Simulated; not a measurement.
# Formation energy and levels of the vacancy V_N in AlN (F-43m), part 2 of 2

Charge states of V_N in AlN (F-43m), set against the band edges. Model: a cell of 54 host atoms with 1 N taken out.

Place-levels on r2SCAN runs: charge-transition levels and formation energies with image-charge correction and potential alignment at the atomic sites; PAW set soft_1.

So far: The starting structure; The runs of each charge state; Levels against the band edges, r2SCAN.

### Step 3. Levels against the band edges, r2SCAN (continued)

Levels between the charges placed, in eV above the valence top:

```csv
,gap (eV),(+3/+2),(+2/+1),(+1/0),(0/−1)
r2SCAN,3.84,0.16,0.75,3.51,4.13
```

Corrections by state:

```csv
charge,moment (μB),image terms and alignment (eV),band filling (eV),ε used,"over the lowest of its charge, as the program ranks them, band filling apart (eV)"
+3,0.0,1.818,-,8.51,0.000
+2,1.0,0.739,-,8.51,0.000
+1,0.0,0.122,-,8.51,0.000
0,1.0,0.000,-,-,0.000
−1,0.0,0.357,-,8.51,0.000
```

The charged structures listed were also run neutral, and place-levels reads from each pair, by the potential or the spins, how wide the charge is by which they differ; that can be the carrier of either run.

```csv
charge,rms radius (Å),spread where it is widest against the cell (Å),wide from (Å),reading
+3,2.2,1.25,1.35,narrow
+2,2.7,1.54,1.35,wide
+1,3.2,1.90,1.35,wide
−1,2.3,1.34,1.35,narrow
```

The neutral runs of these pairs need not share the spin of the lowest neutral state, and very wide values only mean spread over the cell.

From the program's caveats on the states, each cut to its opening words:

- charge +3: it parts from the run that its charge is read beside by 3 carriers, of which the mean alone is read, by its potential at epsilon 4.64, taken for that of held [...]
- charge +3: its alignment with the host at atomic sites is doubtful: the mean over the far sites moves by -0.3273 eV from their farther parts to their nearer, more than [...]
- charge +3: its displacements don't fall off away from the defect: farther atoms stand 0.013 Å off the host's places
- charge +2 (1 μB): it parts from the run at its places by a charge that spreads by about 1.5 Å along one vector (1.4 Å or more is wide), by its potential at epsilon 4.64, taken [...]
- charge +2 (1 μB): its alignment with the host at atomic sites is doubtful: the mean over the far sites moves by -0.1972 eV from their farther parts to their nearer, more than [...]
- charge +2 (1 μB), 0 (1 μB): flagged: stability check not made
- charge +1: it parts from the run at its places by a charge that spreads by about 1.9 Å along one vector (1.4 Å or more is wide), by its potential at epsilon 4.64, taken [...]
- charge +1: its alignment with the host at atomic sites is doubtful: the mean over the far sites moves by -0.0924 eV from their farther parts to their nearer, more than [...]
- charge −1: its alignment with the host at atomic sites is doubtful: the mean over the far sites moves by +0.0621 eV from their farther parts to their nearer, more than [...]
- charge −1: the host's ions (past the first shell or, of a walk that freed a part, those that it held) aren't shown at rest: they stand up to 0.085 Å off their sites, 1.04 [...]

The host's formation energy from the elements is -1.552 eV per atom at this strain; it sets how far the chemical potentials can move.

Limit set by the element alone; other compounds of these elements are not counted. Chemical potentials from the elements' reference states: Al 0.00 eV, N -3.10 eV. Formation energies (Al-rich), with the Fermi level at the valence top and at the conduction bottom (gap 3.84 eV):

```csv
charge,at valence top (eV),at conduction bottom (eV),correction included (eV)
+3,-1.33,10.19,1.82
+2,-1.16,6.52,0.74
+1,-0.41,3.43,0.12
0,3.10,3.10,0.00
−1,7.23,3.39,0.36
```

```json
{"Fermi level (eV)": "0.00", "lowest formation energy (eV)": "-1.33"}
{"Fermi level (eV)": "0.35", "lowest formation energy (eV)": "-0.47"}
{"Fermi level (eV)": "0.70", "lowest formation energy (eV)": "0.23"}
{"Fermi level (eV)": "1.05", "lowest formation energy (eV)": "0.64"}
{"Fermi level (eV)": "1.40", "lowest formation energy (eV)": "0.98"}
{"Fermi level (eV)": "1.74", "lowest formation energy (eV)": "1.33"}
{"Fermi level (eV)": "2.10", "lowest formation energy (eV)": "1.68"}
{"Fermi level (eV)": "2.44", "lowest formation energy (eV)": "2.03"}
{"Fermi level (eV)": "2.79", "lowest formation energy (eV)": "2.38"}
{"Fermi level (eV)": "3.14", "lowest formation energy (eV)": "2.73"}
{"Fermi level (eV)": "3.49", "lowest formation energy (eV)": "3.08"}
{"Fermi level (eV)": "3.84", "lowest formation energy (eV)": "3.10"}
```

Limit set by the element alone; other compounds of these elements are not counted. Chemical potentials from the elements' reference states: N 0.00 eV, Al -3.10 eV. Formation energies (N-rich), with the Fermi level at the valence top and at the conduction bottom (gap 3.84 eV):

```csv
charge,at valence top (eV),at conduction bottom (eV),correction included (eV)
+3,1.78,13.30,1.82
+2,1.94,9.62,0.74
+1,2.69,6.53,0.12
0,6.20,6.20,0.00
−1,10.34,6.50,0.36
```

(Fermi level (eV), lowest formation energy (eV)): (0.00, 1.78), (0.35, 2.64), (0.70, 3.33), (1.05, 3.74), (1.40, 4.09), (1.74, 4.44), (2.10, 4.79), (2.44, 5.14), (2.79, 5.49), (3.14, 5.84), (3.49, 6.18), (3.84, 6.20)

### Step 4. Effect of the sampling

The relaxations' own energies give the levels at their sampling, for comparison.

The input, levels.relax_mesh.yaml:

```yaml
host:
  run: host.relax.run
states: [qm1.relax.run, q0_M1.relax.run, qp1.relax.run, qp2_M1.relax.run, qp3.relax.run]
chemical_potentials:
  "N":
    energy: -384.814403
    dataset: "<sha256 of the dataset>"
```

Started as:

```bash
dft place-levels levels.relax_mesh.yaml -- --threads 4 --pin off --max-ram 7536MiB
```

What it wrote:

```text
(+3/+2) 0.122 eV beneath the valence edge, in the valence band
(+2/+1) 0.488 eV above the valence edge, 3.304 eV under the conduction edge
(+1/0) 3.592 eV above the valence edge, 0.200 eV under the conduction edge
(0/-1) 4.199 eV above the valence edge, in the conduction band
formation energy of charge +3: +1.748 eV with the Fermi level at the valence edge
formation energy of charge +2: +1.626 eV with the Fermi level at the valence edge
formation energy of charge +1: +2.114 eV with the Fermi level at the valence edge
formation energy of charge 0: +5.706 eV with the Fermi level at the valence edge
formation energy of charge -1: +9.905 eV with the Fermi level at the valence edge
  edges by r2scan, gap 3.792 eV; the host is sampled to repeats of 9.55 Å
[... the lines on each state left out ...]
```

The job ended after 0.16 s (4 threads of Arm Neoverse V1, shared host).

Levels between neighbouring charges, in eV above the valence top:

```csv
,gap (eV),(+3/+2),(+2/+1),(+1/0),(0/−1)
"one point at (¼, ¼, ¼)",3.79,-0.12,0.49,3.59,4.20
a 2×2×2 shifted mesh,3.84,0.16,0.75,3.51,4.13
```

Going from one point at (¼, ¼, ¼) to a 2×2×2 shifted mesh moves the levels that carry no band-filling term by up to 0.28 eV and formation energies against the elements by up to 0.58 eV.

### Step 5. Summary of results

```yaml
gap_of_the_host: 3.84 eV (r2SCAN)
level_plus_3_plus_2: 0.16 eV above the valence top
level_plus_2_plus_1: 0.75 eV above the valence top
level_plus_1_over_0: 3.51 eV above the valence top
level_0_minus_1: 4.13 eV above the valence top, past the conduction bottom
lowest_of_the_charges_placed_just_above_the_valence_top_0p02_ev: +3
lowest_of_the_charges_placed_just_below_the_conduction_bottom_0p02_ev: 0
lowest_formation_energy_at_mid_gap_of_the_charges_run_al_rich: 1.51 eV
lowest_formation_energy_at_mid_gap_of_the_charges_run_n_rich: 4.61 eV
```

In words: Of the charges placed (−1, 0, +1, +2 and +3), the lowest changes at 0.16 eV (+3/+2), 0.75 eV (+2/+1) and 3.51 eV (+1/0) above the valence top, in a gap of 3.84 eV. (+3/+2) lies nearer to a band edge than the share of the finite-size correction in it (1.08 eV), and that correction holds for a localised charge alone. Charges above +3 were not placed, so these runs say nothing of levels that involve them. States placed: +3 at 0 μB; +2 at 1 μB; +1 at 0 μB; 0 at 1 μB; −1 at 0 μB. Other spin states or structures, where not listed, weren't placed. Corrections reach 1.8 eV, so the cell is small for these charges and their levels are rough. Going from one point at (¼, ¼, ¼) to a 2×2×2 shifted mesh moves the levels that carry no band-filling term by up to 0.28 eV and formation energies against the elements by up to 0.58 eV. The program doubts the alignment of potentials for at least one state, a sign that the cell is small. Keep in mind: r2SCAN makes the gap too small and tends to spread out bound carriers; where a gas molecule sets a chemical potential or the host's formation energy, its binding is uncorrected; force components of up to 0.21 eV/Å remain in a run at the final settings.

[Logs are printed without paths, hosts, clocks, repeated set-up lines and the standing remarks that a program may print on its own settings, such as how far it seeks lower states.]

[Hosts, paths, dates, database ids (printed as entryN), source tags and the programs' standing remarks are cut or masked in the printed files.]

[Where a table of states has a column of steps, it counts the stored structures, which are thinned; the runs took as many ionic steps or more.]

[A defect's name tells the site on which it was built; relaxed atoms can leave that site.]

[For some hosts the program warned that the k-mesh of the response run may be too coarse for force constants and the static dielectric constant; such warnings are not shown here.]
